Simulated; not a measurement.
# BP (F-43m): C_P, q = 0, part 2 of 2

One charge state (0) of a substitutional impurity in BP (F-43m), run in a cell of 54 host atoms with 1 P taken out and 1 C put in.

Plane-wave PAW DFT, r2SCAN; relaxation and single points of a defect supercell.

So far: Starting point; Relaxing the atoms, r2SCAN.

**3. Single point on the relaxed structure**

Level of this step: plane-wave PAW DFT, r2SCAN; single point of a neutral defect supercell on the structure relaxed with r2SCAN; PAW set soft_1.

This run also reports how far each state near the gap is spread, and the spin density at the nuclei.

The input, q0_M1.point/input.yaml:

```yaml
crystal:
  checkpoint: "../q0_M1.relax.run"
  host: checkpoint
basis:
  ecutwfc: 500
  xc_grid: 2
hamiltonian:
  xc: r2scan
  pseudopotentials: { kind: paw, paw: { folder: soft_1 } }
kpoints:
  mp_grid: { grid: [2, 2, 2], shift: [0.5, 0.5, 0.5] }
magnetization:
  spin_polarized: true
  initial_magnetization: 1
  spin_locking: { lock_magnetization: hard }
scf:
  occupations: { method: fixed }
  max_iter: 100
output:
  forces: true
  eigenvalues: true
  charged_corrections:
    epsilon: 9.31
    static_epsilon: 9.42
    defect_position: [0.25, 0.583333, 0.583333]
  eigenstates: { localisation: true }
  populations: true
  efg: {}
checkpoint:
  read: "../q0_M1.relax.run"
  write: "../q0_M1.point.run"
  compress: false
  write_wavefunctions: false
  write_every: 100000
```

Launch:

```bash
> dft run input.yaml --threads 4 --pin off --max-ram 7536MiB --backend cpu --events-out ev --progress --plain --runs-dir out
```

Numbers of over 12 decimals in the logs are rounded to 6 here.

The program printed:

```text
[...]
crystal.checkpoint: the structure is that of <dir>, a `relax` run, at its step 10: its result, under r2scan at a charge of 0 e; 54 atoms read, 0 with a starting moment; crystal.structure_sha256 for this input is
[...]
Crystal: 54 atoms, lattice volume = 630.129 Å³
Basis set: ecut = 500 eV, 16049 PW (Γ), exchange–correlation on 144×144×144 points (8 copies of the dense FFT grid, shifted against one another)
Bands: 162, of which v1, the nominal top of the filled ones, is band 108 counted from 1 (107 counted from 0)
Symmetry: 1 space group operations
[...]
k-points: 4 of 8 (time reversal used)
[...]
Stability of the state it starts from, as read at its close in the collinear treatment: not read, because the mixer in use, unlike msr1, does not test its closes by its own steps (another_mixer); its run was given moments
Starting moments: Σ|m| = 1 μB on 54 of 54 sites; this step starts from the density that it was given
[...]
SCF iter   1: F=—  HF=-24240.114442 eV  |F-HF|=—  |Δ(HF+E_count)|=         —  Δρ=3.24e-7 (↑2.87e-7 ↓3.24e-7)  dr2=1.67e-9  dr2_τ=3.75e-12  dr2_m=7.21e-12  M=1.000 μB ∫|m|=1.074 μB  β_m=1.20  ethr=2.49e-12  ⟨swp⟩=3.5  Hψ=3062  notcnv=0
[...]
SCF iter   2: F=-24240.114442 eV  HF=-24240.114442 eV  |F-HF|=2.33e-10  |Δ(HF+E_count)|=  3.02e-10  Δρ=2.35e-7 (↑2.32e-7 ↓2.35e-7)  dr2=9.68e-10  dr2_τ=1.95e-12  dr2_m=3.65e-13  M=1.000 μB ∫|m|=1.074 μB  ethr=1.00e-12  ⟨swp⟩=1.0  Hψ=1328  notcnv=0
SCF 1 converged in 2 iterations: F = -24240.114442 eV  dr2 = 9.68e-10
[...]
this state was not tested for a lower state beside it, because the mixer in use, unlike msr1, does not test its closes by its own steps (another_mixer; see scf.mixing.algorithm and scf.lower_state_search)
SCF converged after 2 iterations
Magnetization: 1.0000 μB (108.0000 up, 107.0000 down)
Absolute magnetization: 1.0753 μB (∫|ρ↑−ρ↓|, with the PAW one-centre terms)
[...]
Per-site moments (μB) at R_I (Å): [(0.00991367, 0.809014), (0.010184, 0.805942), (0.014474, 0.809070), [... 51 left out ...]
Free energy (F): -24240.114442 eV
[...]
Internal energy: -24240.114442 eV  (E = F + TS)
E sigma→0 (E₀):  -24240.114442 eV
Fermi energy:    8.933177 (↑ 8.905446, ↓ 8.933177) eV
[...]
--- Forces (eV/Å), atoms counted from 1 ---
  atom   1  B     -0.00080433    -0.00044971     0.00040699
  atom   2  P     -0.00156637     0.00230445    -0.00067778
  [... 1 atom left out ...]
  atom   4  P      0.00068583    -0.00116957    -0.00299844
  [... 3 atoms left out ...]
  atom   8  P      0.00577400     0.00336919     0.00016651
  [... 1 atom left out ...]
  atom  10  C      0.00632269    -0.00019108    -0.00947518
  [... 6 atoms left out ...]
  atom  17  B     -0.00771030     0.00259285     0.00638767
  [... 11 atoms left out ...]
  atom  29  B     -0.00155229    -0.00062475     0.00292016
  [... 3 atoms left out ...]
  atom  33  B     -0.00650575    -0.00659232     0.00684008
  [... 1 atom left out ...]
  atom  35  B     -0.00289087     0.00140965     0.00443102
  [... 10 atoms left out ...]
  atom  46  P      0.00510464    -0.00079299    -0.00451502
  [... 1 atom left out ...]
  atom  48  P      0.00541248     0.00010420    -0.00232974
  [... 3 atoms left out ...]
  atom  52  P      0.00268966    -0.00045616     0.00006902
  [... 2 atoms left out ...]
  max |Σ_I F_I| component: 3.23e-3 eV/Å
--- PAW observables at the nuclei: V_zz in 10²¹ V/m², potentials from the cell's mean, atoms counted from 1 ---
  [... 6 lines on atoms farther from the defect left out ...]
  atom   4  P  V_zz =    -1.274140   η = 0.7098   by run symmetry: allowed
            electrostatic potential = -1494.911792 V   contact ρ = 16084.639786 e/Å³   contact ρ_s (e/Å³): all electrons +0.001210, valence -0.000650
  [... 6 lines on atoms farther from the defect left out ...]
  atom   8  P  V_zz =    -1.268269   η = 0.5245   by run symmetry: allowed
[...]
atom  10  C  V_zz =    -0.337380   η = 0.9117   by run symmetry: allowed
[...]
atom  17  B  V_zz =    -0.563425   η = 0.1438   by run symmetry: allowed
[...]
atom  29  B  V_zz =    -0.649691   η = 0.2097   by run symmetry: allowed
[...]
atom  33  B  V_zz =    -0.696470   η = 0.2144   by run symmetry: allowed
[...]
atom  35  B  V_zz =    -0.822386   η = 0.1105   by run symmetry: allowed
[...]
atom  46  P  V_zz =    -1.272332   η = 0.9656   by run symmetry: allowed
[...]
atom  48  P  V_zz =    +1.107284   η = 0.6820   by run symmetry: allowed
[...]
atom  52  P  V_zz =    +1.055365   η = 0.5977   by run symmetry: allowed
[...]
--- Band table (eV; the first three rows and the last of 8) ---
[...]
[... further k-points left out ...]
--- Löwdin populations: 54 sites ---
  site symbol       q [e]    m [muB]
     0      B      3.6267     0.0159
     1      P      4.2924     0.0177
  [... 1 atom left out ...]
     3      P      4.3359     0.0134
  [... 3 atoms left out ...]
     7      P      4.3368     0.0132
  [... 1 atom left out ...]
     9      C      4.2850     0.0388
  [... 6 atoms left out ...]
    16      B      3.3782     0.0265
  [... 11 atoms left out ...]
    28      B      3.3752     0.0249
  [... 3 atoms left out ...]
    32      B      3.3732     0.0241
  [... 1 atom left out ...]
    34      B      3.3671     0.0243
  [... 10 atoms left out ...]
    45      P      4.3345     0.0135
  [... 1 atom left out ...]
    47      P      4.3344     0.0150
  [... 3 atoms left out ...]
    51      P      4.3345     0.0152
  [... 2 atoms left out ...]
  spilling = 0.007945 (of n_electrons = 215.000000)
```

The job ended after 53 s (4 threads of Arm Neoverse V1, shared host; peak memory 3 GiB).

States next to the filling edge at the first k-point, on the run's own zero (eigenstates.tsv). The participation number counts the atoms that a state is spread over, of 54; bands count from 0.

```tsv
spin	band	energy (eV)	occupation	participation	largest share on	share
down	101	7.644	1.00	49.6	B29	0.04
down	102	7.656	1.00	49.1	B33	0.03
down	103	7.969	1.00	51.2	B35	0.03
down	104	8.017	1.00	51.3	B35	0.03
down	105	8.072	1.00	51.7	C10	0.03
down	106	8.933	1.00	52.2	C10	0.03
down	107	8.993	0.00	51.8	C10	0.03
down	108	10.926	0.00	52.9	P20	0.02
down	109	10.927	0.00	52.9	P42	0.02
down	110	10.938	0.00	52.8	P32	0.02
down	111	11.242	0.00	50.7	B37	0.03
up	102	7.583	1.00	48.2	P18	0.03
up	103	7.921	1.00	51.4	B35	0.03
up	104	7.941	1.00	51.5	B35	0.03
up	105	8.060	1.00	51.8	C10	0.03
up	106	8.878	1.00	52.4	C10	0.03
up	107	8.905	1.00	52.2	C10	0.03
up	108	10.903	0.00	52.9	P42	0.02
up	109	10.909	0.00	52.9	P20	0.02
up	110	10.920	0.00	52.8	P32	0.02
up	111	11.223	0.00	50.8	B37	0.03
up	112	11.266	0.00	49.7	P20	0.03
```

Valence electrons by atom (Löwdin), nearest atoms first, with the excess over far atoms of the same element, which can also hold differences between inequivalent host sites (the log counts sites from 0):

```tsv
atom	distance from the centre (Å)	electrons	excess
C10	0.02	4.285	-
B35	1.72	3.367	-0.254
B33	1.73	3.373	-0.248
B17	1.73	3.378	-0.243
B29	1.73	3.375	-0.246
P46	3.16	4.335	0.038
P8	3.16	4.337	0.040
P52	3.16	4.335	0.038
```

The atoms' spheres hold 0.58 of the 1 μB, none over 0.03 μB.

Isotropic hyperfine couplings from the contact spin densities (Fermi contact term with core polarisation, no dipolar part), the largest:

```tsv
atom	isotope	distance from the centre (Å)	contact spin density (e/Å³)	A (MHz)
P28	31P	3.18	0.0207	5.5
P26	31P	3.17	0.0151	4.1
P2	31P	5.55	0.0147	3.9
P44	31P	5.55	0.0138	3.7
P38	31P	5.55	0.0137	3.7
P16	31P	3.17	0.0136	3.6
P40	31P	5.55	0.0132	3.6
P14	31P	3.17	0.0129	3.5
P22	31P	3.17	0.0121	3.3
C10	13C	0.02	0.0190	3.2
```

From the caveats of place-levels on the r2SCAN run of this state at a 2×2×2 shifted mesh, each cut to its opening words:

- charge 0 (1 μB): a band-filling correction moves a carrier to the host's band edge, which changes its energy by -0.069 eV
- charge 0 (1 μB): its alignment with the host at atomic sites is doubtful: the mean over the far sites moves by -0.0774 eV from their farther parts to their nearer, more than [...]
- charge 0 (1 μB): filled levels lie above empty ones at the fixed electron count
- charge 0 (1 μB): flagged: stability check not made

**4. Summary of results**

| Quantity | Value |
| --- | --- |
| charge | 0 |
| total moment | 1.00 μB, locked in the input |
| energy gained in the first finished relaxation of this state as set up | 2.49 eV, from the randomly displaced start |
| largest displacement from the ideal sites | 0.24 Å |
| neighbours of C10 | B 1.71, B 1.73, B 1.73, B 1.74, P 3.16, P 3.16, P 3.16, P 3.16, P 3.17, P 3.17, P 3.17, P 3.17, P 3.17, P 3.17 Å |
| move of C10 off its site | 0.01 Å |
| states at the filling edge | highest filled above lowest empty |

In words: At charge 0 the cell relaxes by 2.49 eV from its start (a figure that depends in part on that start) in its first finished relaxation; after the last one (r2SCAN) atoms stand up to 0.24 Å from the ideal sites. place-levels (r2SCAN) holds charge 0 at 1 μB, and puts (+1/0) at -0.03 eV (with band filling) (no change of the lowest state) and (0/−1) at -0.04 eV (with band filling) (no change of the lowest state) above the valence top, with a gap of 1.41 eV. The energy fell by 2.486 eV from the randomly displaced start; against the sites as typed, B35 ends farthest off, by 0.24 Å, once the mean shift is taken out. Under r2SCAN at a 2×2×2 shifted mesh, the highest filled level lies above the lowest empty one, over k-points or spin channels, which fixed occupations don't describe. Under r2SCAN at a 2×2×2 shifted mesh, the place-levels run that reads this state adds a band-filling term of -0.07 eV, which it does where it finds carriers beyond a band edge of the host. Under r2SCAN the spin or a carrier reads as spread out; as far as it is, those hyperfine couplings shrink as the cell grows and aren't those of a centre alone. What this leaves open: r2SCAN makes the gap too small and tends to spread out bound carriers.

[Logs are printed without paths, hosts, clocks, repeated set-up lines and the standing remarks that a program may print on its own settings, such as how far it seeks lower states.]

[Hosts, paths, dates, database ids (printed as entryN), source tags and the programs' standing remarks are cut or masked in the printed files.]

[A defect's name tells the site on which it was built; relaxed atoms can leave that site.]

[For some hosts the program warned that the k-mesh of the response run may be too coarse for force constants and the static dielectric constant; such warnings are not shown here.]
